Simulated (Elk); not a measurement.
**Se: second-harmonic generation and kin**

How strongly does Se double the frequency of light?

Program: Elk 11.2.3 (patched build). Level of theory: DFT, LDA, all-electron APW+lo, Dirac cores, scalar-relativistic bands, independent-particle optical response without local fields. Results are calculated unless marked as measured.

**1. Set-up**

It takes space group P3_121 (No. 152, trigonal). The conventional cell has a = 4.366 Å, b = 4.366 Å, c = 4.954 Å, α = 90.00°, β = 90.00°, γ = 120.00°. Nearest to Se lie 2 Se at 2.37 Å.

**2. Ground state**

The self-consistent density comes first; it also tells whether there is a gap, which decides the occupations and the need for a Drude term.

This step: DFT, LDA, all-electron APW+lo, Dirac cores, scalar-relativistic bands, ground state (Elk 11.2.3 (patched build)).

elk.in reads:

```
tasks
  0
  120

xctype
  3

nempty
  8

lorbcnd
  .true.

rgkmax
  7.0

swidth
  0.0018375

maxscl
  100

epsengy
  1e-05

sppath
  './'

avec
  8.2509222053 0.0000000000 0.0000000000
  -4.1254611027 7.1455082345 0.0000000000
  0.0000000000 0.0000000000 9.3609473309

atoms
  1
  'Se.in'
  3
  0.7746000000 0.7746000000 0.0000000000   0.000 0.000 0.000
  0.0000000000 0.2254000000 0.6666666667   0.000 0.000 0.000
  0.2254000000 0.0000000000 0.3333333333   0.000 0.000 0.000

ngridk
  5 5 4

vkloff
  0.5000 0.5000 0.5000
```

The run is started by

```sh
$ OMP_NUM_THREADS=2 elk
```

Numbers of over 12 decimals in the logs are rounded to 6 here.

Log:

```text
┌─────────────────────────┐
│ Elk code version 11.2.3 │
└─────────────────────────┘

All units are atomic (Hartree, Bohr, etc.)

┌─────────────────────────────────────────────────┐
│ Ground-state run starting from atomic densities │
└─────────────────────────────────────────────────┘

Lattice vectors :
   8.250922205       0.000000000       0.000000000
  -4.125461103       7.145508235       0.000000000
   0.000000000       0.000000000       9.360947331

Reciprocal lattice vectors :
  0.7615130952      0.4396597905      -0.000000000
[...]
interstitial                :    6.376546542
 muffin-tins (core leakage)
  species : 1 (Se)
[...]
atom 2                    :    31.87448449     (  0.1899897054E-03)
   atom 3                    :    31.87448449     (  0.1899897054E-03)
 total in muffin-tins        :    95.62345346
 total calculated charge     :    101.9990532
 total charge                :    102.0000000
 error                       :   0.9467921801E-03

┌──────────────────────────────┐
│ Self-consistent loop stopped │
└──────────────────────────────┘

Warning : core states of species 1 leak from the muffin-tin :   0.1899897054E-03

Wrote STATE.OUT
[key lines of the parts left out:]
total energy                :     -7281.2454838656
```

Elapsed: 60 s, on 2 threads of Arm Neoverse V2, shared host; peak memory 0.09 GiB; 2 min of CPU time.

Numbers from this step:

| Property | Result |
| --- | --- |
| total energy | -7281 Ha |
| Fermi energy | 4.266 eV |
| DOS at the Fermi level | 4.31e-6 states/eV/cell |
| gap on the k-mesh | 1.404 eV |
| direct gap on the mesh | 1.572 eV |

There is a gap, 1.40 eV on this mesh (points off the mesh can give less).

**3. Independent particles**

The spectrum is a sum over vertical transitions between filled and empty bands at the fixed density, so many empty bands are needed.

This step: DFT, LDA, all-electron APW+lo, Dirac cores, scalar-relativistic bands, independent-particle optical response without local fields (Elk 11.2.3 (patched build)).

Edit elk.in of step 2 so:

```diff
@@ -1,4 +1,7 @@
 tasks
-  0
-  120
+  121
+
+optcomp
+  1 1
+  3 3
 
@@ -17,9 +20,7 @@
 swidth
-  0.0018375
+  0.0110248
 
-maxscl
-  100
-
-epsengy
-  1e-05
+wplot
+  400 100 0
+  0.0 1.10248
```

The run is started by

```sh
$ OMP_NUM_THREADS=2 elk
```

Log:

```text
┌─────────────────────────────────┐
│ Elk code version 11.2.3 started │
└─────────────────────────────────┘

┌────────────────────┐
│ Current task : 121 │
└────────────────────┘
Info(checkmt): changed muffin-tin radius of species 1 (Se) from   2.4000 to   2.2173

Info(findsymcrys): atomic basis shift (lattice) :
  0.2254000000      0.2254000000       0.000000000
See GEOMETRY.OUT for new atomic positions

Info(dielectric):
 dielectric tensor written to EPSILON_ij.OUT
 optical conductivity written to SIGMA_ij.OUT
 for components
  i = 1, j = 1
  i = 3, j = 3

┌──────────────────┐
│ Elk code stopped │
└──────────────────┘
```

Elapsed: 0.88 s, on 2 threads; peak memory 0.03 GiB; 1.7 s of CPU time.

Numbers from this step:

* electronic dielectric constant ε∞, mean over x, y and z (by symmetry where fewer were run): 12.82

Sum at mesh points, not converged in k; values under the direct gap are tails of Lorentzian lines. Im ε against photon energy; read off at these points:

```csv
photon energy (eV),E ∥ x,E ∥ z
0.00,0,0
0.50,0.473,0.658
1.00,1.48,1.93
1.50,5.53,6.51
2.00,6.17,9.81
2.50,11.0,20.5
2.78,12.9,24.7
3.00,12.0,23.7
3.50,9.76,17.2
4.00,7.53,10.7
4.50,5.37,6.91
5.00,4.22,5.96
5.50,3.72,5.30
6.00,3.97,5.24
6.50,4.36,6.53
7.00,4.26,6.58
7.50,4.33,5.55
8.00,4.73,4.80
8.50,4.71,3.42
9.00,4.69,2.94
9.50,3.78,2.28
10.00,3.61,2.03
10.50,3.39,1.79
11.00,3.21,1.56
11.50,2.67,1.25
12.00,2.20,1.18
12.50,1.83,1.05
13.00,1.44,0.997
13.50,1.26,0.905
14.00,1.07,0.703
14.50,0.948,0.645
15.00,0.909,0.627
15.50,0.810,0.614
16.00,0.716,0.578
16.50,0.698,0.535
17.00,0.572,0.517
17.50,0.504,0.466
18.00,0.463,0.403
18.50,0.391,0.329
19.00,0.342,0.278
19.50,0.325,0.253
20.00,0.303,0.234
```

The Im ε (E ∥ x) has its highest peak at 2.77 eV. 

**4. Second-harmonic generation with scissors of 1.5 eV**

χ(2) couples two photons to one and vanishes in a crystal with a centre of inversion.

This step: DFT, LDA, all-electron APW+lo, Dirac cores, scalar-relativistic bands, independent-particle second-harmonic generation (Elk 11.2.3 (patched build)).

Edit elk.in of step 3 so:

```diff
@@ -1,7 +1,7 @@
 tasks
-  121
+  125
 
 optcomp
-  1 1
-  3 3
+  1 1 1
+  1 2 3
 
@@ -20,7 +20,10 @@
 swidth
-  0.0110248
+  0.0036749
 
 wplot
-  400 100 0
-  0.0 1.10248
+  240 100 0
+  0.0 0.2205
+
+scissor
+  0.055124
```

The run is started by

```sh
$ OMP_NUM_THREADS=2 elk
```

Log:

```text
┌─────────────────────────────────┐
│ Elk code version 11.2.3 started │
└─────────────────────────────────┘

┌────────────────────┐
│ Current task : 125 │
└────────────────────┘
Info(checkmt): changed muffin-tin radius of species 1 (Se) from   2.4000 to   2.2173

Info(findsymcrys): atomic basis shift (lattice) :
  0.2254000000      0.2254000000       0.000000000
See GEOMETRY.OUT for new atomic positions

Info(nonlinopt):
 Following the convention in Phys. Rev. B 48, 11705 (1993) and
 Phys. Rev. B 53, 10751 (1996), the second-order response
 functions χ_II(-2ω;ω,ω), η_II(-2ω;ω,ω) and i/2ω σ_II(-2ω;ω,ω)
 were written to the files CHI_II_2WWW_abc.OUT,
 ETA_II_2WWW_abc.OUT and SIGMA_II_2WWW_abc.OUT, respectively

 The total second-order response function χ(-2ω;ω,ω) was
 written to the file CHI_2WWW_abc.OUT

 This was done for Cartesian components :
  a = 1, b = 1, c = 1
  a = 1, b = 2, c = 3

┌──────────────────┐
│ Elk code stopped │
└──────────────────┘
```

Elapsed: 0.94 s, on 2 threads; peak memory 0.04 GiB.

Numbers from this step:

```
largest chi(2) component at low energy : 78.07 pm/V
largest chi(2) at a resonance          : 514.5 pm/V
```

Sum at mesh points, not converged in k. Table of |χ(2)(−2ω;ω,ω)| by pump photon energy:

```csv
pump photon energy (eV),xxx (pm/V),xyz (pm/V)
0.25,79.7,6.23
0.50,85.3,5.85
0.75,96.1,4.76
1.00,116,3.02
1.25,154,18.2
1.50,223,162
1.75,380,347
2.00,479,150
2.25,367,65.4
2.50,359,101
2.75,451,102
3.00,488,148
3.25,285,124
3.50,280,127
3.75,345,84.2
4.00,332,172
4.25,304,102
4.50,216,39.6
4.75,93.3,138
5.00,176,23.7
5.25,182,121
5.50,65.1,68.7
5.75,69.3,57.9
```

**5. What came out**

| Item | Value |
| --- | --- |
| electronic dielectric constant ε∞, mean over x, y and z (by symmetry where fewer were run) (independent particles) | 12.8 |
| largest chi(2) component at low energy (second-harmonic generation with scissors of 1.5 eV, xxx) | 78.1 pm/V |

**Reading.** The largest component at low energy is 78.1 pm/V with a scissors shift of 1.5 eV; the highest resonance of the components run reaches 515 pm/V on the program's fine grid, a height that hangs on mesh and broadening. Excitons and phonon-assisted transitions are missing, and so are local fields; LDA gaps are as a rule too small, which pulls the onset down and ε∞ up. The curves end at 20 eV, about where the summed bands run out. The mesh misses the corner K of the hexagonal zone, so gaps read from it can be too wide where band edges lie there. In the base run the sum runs over mesh points 0.33 Å⁻¹ apart with no interpolation, so peaks are partly noise of the mesh, and static values can be far off. The mesh is shifted off Γ, so gaps read from it can miss the band edges. These are independent-particle sums without local fields or excitons; the scissors shift is typed, and χ(2) falls as the gap grows. Second-order sums converge slowly in k, and this mesh is coarse, so single components can be off by a large factor. Besides steps told in other documents, this task had 1 step that the program refused or didn't finish; those not told in a step above aren't shown.

[Machine, clock and banner lines and Python warnings are left out of the logs.]

[Logs are printed without paths, hosts, clocks, repeated set-up lines and the standing remarks that a program may print on its own settings, such as how far it seeks lower states.]

[Hosts, paths, dates, database ids (printed as entryN), source tags and the programs' standing remarks are cut or masked in the printed files.]
